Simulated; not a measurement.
# O_i (void) (−1) in a 54-atom cell of BP (F-43m), part 2 of 2

Wanted: the geometry of O_i (void) at charge −1 in BP (F-43m), and the states that it brings. We take a cell of 54 host atoms with 1 O put in.

Plane-wave PAW DFT, r2SCAN; relaxation and single points of a defect supercell at fixed charge in a uniform background.

So far. Step 2 (Geometry, r2SCAN): Among the atoms that came to bonding distance: B37–O55 1.38 Å (from 1.96); P54–O55 1.54 Å (from 2.27).

## Step 3: Single point on the relaxed structure

Level of this step: plane-wave PAW DFT, r2SCAN; single point of a charged defect supercell on the structure relaxed with r2SCAN; PAW set soft_1.

This run also reports how far each state near the gap is spread, and the spin density at the nuclei.

Contents of qm1_M1.point/input.yaml:

```yaml
crystal:
  checkpoint: "../qm1_M1.relax.run"
  host: checkpoint
total_charge: -1
basis:
  ecutwfc: 500
  xc_grid: 2
hamiltonian:
  xc: r2scan
  pseudopotentials: { kind: paw, paw: { folder: soft_1 } }
kpoints:
  mp_grid: { grid: [2, 2, 2], shift: [0.5, 0.5, 0.5] }
magnetization:
  spin_polarized: true
  initial_magnetization: 1
  spin_locking: { lock_magnetization: hard }
scf:
  occupations: { method: fixed }
  max_iter: 100
output:
  forces: true
  eigenvalues: true
  charged_corrections:
    epsilon: 9.31
    static_epsilon: 9.42
    defect_position: [0.75, 0.083333, 0.75]
  eigenstates: { localisation: true }
  populations: true
  efg: {}
checkpoint:
  read: "../qm1_M1.relax.run"
  write: "../qm1_M1.point.run"
  compress: false
  write_wavefunctions: false
  write_every: 100000
```

Command:

```console
$ dft run input.yaml --threads 4 --pin off --max-ram 7536MiB --backend cpu --events-out ev --progress --plain --runs-dir out
```

Numbers of over 12 decimals in the logs are rounded to 6 here.

What it wrote:

```text
[...]
crystal.checkpoint: the structure is that of <dir>, a `relax` run, at its step 15: its result, under r2scan at a charge of -1 e; 55 atoms read, 0 with a starting moment; crystal.structure_sha256 for this input is
[...]
Crystal: 55 atoms, lattice volume = 630.129 Å³
Basis set: ecut = 500 eV, 16049 PW (Γ), exchange–correlation on 144×144×144 points (8 copies of the dense FFT grid, shifted against one another)
Bands: 167, of which v1, the nominal top of the filled ones, is band 112 counted from 1 (111 counted from 0)
Symmetry: 1 space group operations
[...]
k-points: 4 of 8 (time reversal used)
[...]
Stability of the state it starts from, as read at its close in the collinear treatment: not read, because the mixer in use, unlike msr1, does not test its closes by its own steps (another_mixer); its run was given moments
Starting moments: Σ|m| = 1 μB on 55 of 55 sites; this step starts from the density that it was given
[...]
SCF iter   1: F=—  HF=-25305.370477 eV  |F-HF|=—  |Δ(HF+E_count)|=         —  Δρ=4.37e-7 (↑4.29e-7 ↓4.37e-7)  dr2=3.48e-9  dr2_τ=2.57e-11  dr2_m=8.89e-12  M=1.000 μB ∫|m|=1.028 μB  β_m=1.20  ethr=4.95e-12  ⟨swp⟩=3.5  Hψ=3148  notcnv=0
[...]
SCF iter   2: F=-25305.370477 eV  HF=-25305.370477 eV  |F-HF|=6.11e-10  |Δ(HF+E_count)|=  5.17e-10  Δρ=3.28e-7 (↑3.28e-7 ↓3.24e-7)  dr2=2.01e-9  dr2_τ=1.43e-11  dr2_m=7.30e-13  M=1.000 μB ∫|m|=1.028 μB  ethr=1.56e-12  ⟨swp⟩=2.0  Hψ=2149  notcnv=0
SCF 1 converged in 2 iterations: F = -25305.370477 eV  dr2 = 2.01e-9
[...]
this state was not tested for a lower state beside it, because the mixer in use, unlike msr1, does not test its closes by its own steps (another_mixer; see scf.mixing.algorithm and scf.lower_state_search)
SCF converged after 2 iterations
Magnetization: 1.0000 μB (112.0000 up, 111.0000 down)
Absolute magnetization: 1.0296 μB (∫|ρ↑−ρ↓|, with the PAW one-centre terms)
[...]
Per-site moments (μB) at R_I (Å): [(0.0036048, 0.782828), (0.00375653, 0.806755), (0.00515234, 0.807635), [... 52 left out ...]
Free energy (F): -25305.370477 eV
[...]
Internal energy: -25305.370477 eV  (E = F + TS)
E sigma→0 (E₀):  -25305.370477 eV
Fermi energy:    11.025110 (↑ 11.100593, ↓ 9.053714) eV
[...]
--- Forces (eV/Å), atoms counted from 1 ---
  atom   1  B      0.00007129    -0.00087275    -0.00725182
  atom   2  P     -0.00592857     0.00146076     0.00136500
  [... 2 atoms left out ...]
  atom   5  B      0.00812000    -0.00192115    -0.00191198
  [... 16 atoms left out ...]
  atom  22  P     -0.00085176    -0.00005916     0.00020617
  [... 1 atom left out ...]
  atom  24  P     -0.00167431     0.00089549     0.00203790
  [... 11 atoms left out ...]
  atom  36  P      0.00719283    -0.00027988     0.00170568
  atom  37  B      0.01051457    -0.01153022    -0.00752394
  [... 2 atoms left out ...]
  atom  40  P     -0.00680133    -0.00130325    -0.00064201
  atom  41  B      0.00439631     0.00940938    -0.00042684
  [... 5 atoms left out ...]
  atom  47  B      0.00414905    -0.00311820     0.00169260
  [... 4 atoms left out ...]
  atom  52  P     -0.00454071    -0.00563618     0.00050985
  [... 2 atoms left out ...]
  atom  55  O     -0.00902403     0.00721565     0.00167593
  max |Σ_I F_I| component: 4.87e-3 eV/Å
--- PAW observables at the nuclei: V_zz in 10²¹ V/m², potentials from the cell's mean, atoms counted from 1 ---
  [... 8 lines on atoms farther from the defect left out ...]
  atom   5  B  V_zz =    -0.545832   η = 0.2993   by run symmetry: allowed
            electrostatic potential = -326.374109 V   contact ρ = 485.302308 e/Å³   contact ρ_s (e/Å³): all electrons +0.146154, valence +0.139804
  [... 32 lines on atoms farther from the defect left out ...]
  atom  22  P  V_zz =    -0.379701   η = 0.3141   by run symmetry: allowed
[...]
atom  24  P  V_zz =    -2.842978   η = 0.3898   by run symmetry: allowed
[...]
atom  36  P  V_zz =    -1.758780   η = 0.5612   by run symmetry: allowed
[...]
atom  37  B  V_zz =    +0.437950   η = 0.1757   by run symmetry: allowed
[...]
atom  40  P  V_zz =    +0.304453   η = 0.5359   by run symmetry: allowed
[...]
atom  41  B  V_zz =    +0.133891   η = 0.5610   by run symmetry: allowed
[...]
atom  47  B  V_zz =    +0.058628   η = 0.4329   by run symmetry: allowed
[...]
atom  52  P  V_zz =    +0.774159   η = 0.3643   by run symmetry: allowed
[...]
atom  55  O  V_zz =   +11.647553   η = 0.5163   by run symmetry: allowed
[...]
--- Charged-cell corrections in eV (Makov–Payne, q = -1.000 e, ε = 9.310 of the electrons, 9.420 with the ions) ---
[...]
E_corr1          = +0.260537  (monopole, q²α_M/2εL)
  F Makov-Payne    = n/a  (the rows are of the electrons' constant alone; dft place-levels tells what screens the charge)
[...]
--- Band table (eV; the first three rows and the last of 8) ---
[...]
[... further k-points left out ...]
--- Löwdin populations: 55 sites ---
  site symbol       q [e]    m [muB]
     0      B      3.7149     0.0115
     1      P      4.3062     0.0108
  [... 2 atoms left out ...]
     4      B      3.6605     0.0264
  [... 16 atoms left out ...]
    21      P      4.3107     0.0104
  [... 1 atom left out ...]
    23      P      4.3235     0.0097
  [... 11 atoms left out ...]
    35      P      4.2753     0.0102
    36      B      3.2950     0.0215
  [... 2 atoms left out ...]
    39      P      4.3137     0.0156
    40      B      3.6313     0.0130
  [... 5 atoms left out ...]
    46      B      3.6419     0.0107
  [... 4 atoms left out ...]
    51      P      4.3147     0.0112
  [... 2 atoms left out ...]
    54      O      6.5905     0.0103
  spilling = 0.009346 (of n_electrons = 223.000000)
```

Wall time 57 s (4 threads of Arm Neoverse V1, shared host); peak memory 3 GiB; 3.7 min of CPU time.

States next to the filling edge at the first k-point, on the run's own zero (eigenstates.tsv). The participation number counts the atoms that a state is spread over, of 55; bands count from 0.

| spin | band | energy (eV) | occupation | participation | largest share on | share |
| --- | --- | --- | --- | --- | --- | --- |
| down | 105 | 7.940 | 1.00 | 39.2 | O55 | 0.06 |
| down | 106 | 8.101 | 1.00 | 50.7 | P36 | 0.03 |
| down | 107 | 8.146 | 1.00 | 51.9 | B37 | 0.03 |
| down | 108 | 8.408 | 1.00 | 43.1 | P36 | 0.05 |
| down | 109 | 8.966 | 1.00 | 51.3 | B53 | 0.03 |
| down | 110 | 9.054 | 1.00 | 53.3 | B49 | 0.02 |
| down | 111 | 11.068 | 0.00 | 49.6 | P54 | 0.05 |
| down | 112 | 11.187 | 0.00 | 51.6 | P30 | 0.03 |
| down | 113 | 11.220 | 0.00 | 51.6 | P2 | 0.03 |
| down | 114 | 11.422 | 0.00 | 46.1 | P54 | 0.04 |
| down | 115 | 11.513 | 0.00 | 45.1 | P22 | 0.03 |
| up | 106 | 8.082 | 1.00 | 50.7 | P36 | 0.03 |
| up | 107 | 8.133 | 1.00 | 52.0 | B37 | 0.03 |
| up | 108 | 8.383 | 1.00 | 43.4 | P36 | 0.05 |
| up | 109 | 8.948 | 1.00 | 51.2 | B53 | 0.03 |
| up | 110 | 9.042 | 1.00 | 53.3 | B49 | 0.02 |
| up | 111 | 10.963 | 1.00 | 43.2 | P54 | 0.07 |
| up | 112 | 11.140 | 0.00 | 51.6 | P30 | 0.03 |
| up | 113 | 11.174 | 0.00 | 51.4 | P2 | 0.03 |
| up | 114 | 11.339 | 0.00 | 45.8 | P54 | 0.04 |
| up | 115 | 11.469 | 0.00 | 45.0 | P22 | 0.03 |
| up | 116 | 11.500 | 0.00 | 47.4 | B27 | 0.03 |

Valence electrons by atom (Löwdin), nearest atoms first, with the excess over far atoms of the same element, which can also hold differences between inequivalent host sites (the log counts sites from 0):

| atom | distance from the centre (Å) | electrons | excess |
| --- | --- | --- | --- |
| O55 | 1.42 | 6.591 | - |
| B47 | 1.94 | 3.642 | -0.012 |
| B41 | 1.97 | 3.631 | -0.022 |
| B37 | 2.05 | 3.295 | -0.359 |
| B5 | 2.15 | 3.661 | 0.007 |
| P52 | 2.25 | 4.315 | 0.008 |
| P40 | 2.26 | 4.314 | 0.007 |
| P22 | 2.28 | 4.311 | 0.004 |

The atoms' spheres hold 0.28 of the 1 μB, none over 0.02 μB.

Contact couplings A = (2/3) μ0 ge μB gN μN ρs / (2S h), for each element's most abundant magnetic isotope:

| atom | isotope | distance from the centre (Å) | contact spin density (e/Å³) | A (MHz) |
| --- | --- | --- | --- | --- |
| P54 | 31P | 2.50 | 0.279 | 75.0 |
| P12 | 31P | 5.03 | 0.277 | 74.3 |
| P16 | 31P | 4.04 | 0.220 | 59.0 |
| P38 | 31P | 3.93 | 0.211 | 56.5 |
| P4 | 31P | 5.06 | 0.148 | 39.6 |
| P44 | 31P | 5.06 | 0.141 | 37.7 |
| P20 | 31P | 5.07 | 0.139 | 37.4 |
| B9 | 11B | 3.75 | 0.173 | 36.8 |
| P10 | 31P | 5.07 | 0.137 | 36.7 |
| B11 | 11B | 3.76 | 0.171 | 36.3 |

From the caveats of place-levels on the r2SCAN run of this state at a 2×2×2 shifted mesh, each cut to its opening words:

- charge −1 (1 μB): it parts from the run at its places by a charge that spreads by about 2.9 Å along one vector (1.4 Å or more is wide), by its potential at epsilon 9.31, taken [...]
- charge −1 (1 μB): a band-filling correction moves a carrier to the host's band edge, which changes its energy by -0.435 eV
- charge −1 (1 μB): its displacements don't fall off away from the defect: farther atoms stand 0.019 Å off the host's places
- charge −1 (1 μB): flagged: stability check not made

## Step 4: What came out

```yaml
charge: −1
total_moment: 1.00 μB, locked in the input
energy_gained_in_the_first_finished_relaxation_of_this_state_as_set_up: 6.31 eV, from the start as set up
largest_displacement_from_the_places_given_at_the_start: 1.41 Å
neighbours_of_o55: B 1.38, P 1.54, P 2.32, B 2.38, P 2.62, B 2.63 Å
states_at_the_filling_edge: highest filled above lowest empty
```

In words: At charge −1 the cell relaxes by 6.31 eV from its start (a figure that depends in part on that start) in its first finished relaxation; after the last one (r2SCAN) atoms stand up to 1.41 Å from the places given at the start. place-levels (r2SCAN) holds charge −1 at 1 μB, and puts (0/−1) at 1.45 eV (with band filling) (no change of the lowest state) and (−1/−2) at 1.45 eV (with band filling) (no change of the lowest state) above the valence top, with a gap of 1.41 eV. The energy fell by 6.306 eV from the randomly displaced start; against the sites as typed, O55 ends farthest off, by 1.41 Å, once the mean shift is taken out. O55 ends 1.42 Å from where it was put, so the defect's name tells the start alone. Against a neutral run at the same places, place-levels reads the difference in charge as wide (2.89 Å where it is widest against the cell, wide from 1.36 Å); the carrier so read can be that of either run. Under r2SCAN at a 2×2×2 shifted mesh, the highest filled level lies above the lowest empty one, over k-points or spin channels, which fixed occupations don't describe. Under r2SCAN at a 2×2×2 shifted mesh, the place-levels run that reads this state adds a band-filling term of -0.43 eV, which it does where it finds carriers beyond a band edge of the host. Under r2SCAN the spin or a carrier reads as spread out; as far as it is, those hyperfine couplings shrink as the cell grows and aren't those of a centre alone. What this leaves open: r2SCAN makes the gap too small and tends to spread out bound carriers.

[Logs are printed without paths, hosts, clocks, repeated set-up lines and the standing remarks that a program may print on its own settings, such as how far it seeks lower states.]

[Hosts, paths, dates, database ids (printed as entryN), source tags and the programs' standing remarks are cut or masked in the printed files.]

[A defect's name tells the site on which it was built; relaxed atoms can leave that site.]

[For some hosts the program warned that the k-mesh of the response run may be too coarse for force constants and the static dielectric constant; such warnings are not shown here.]
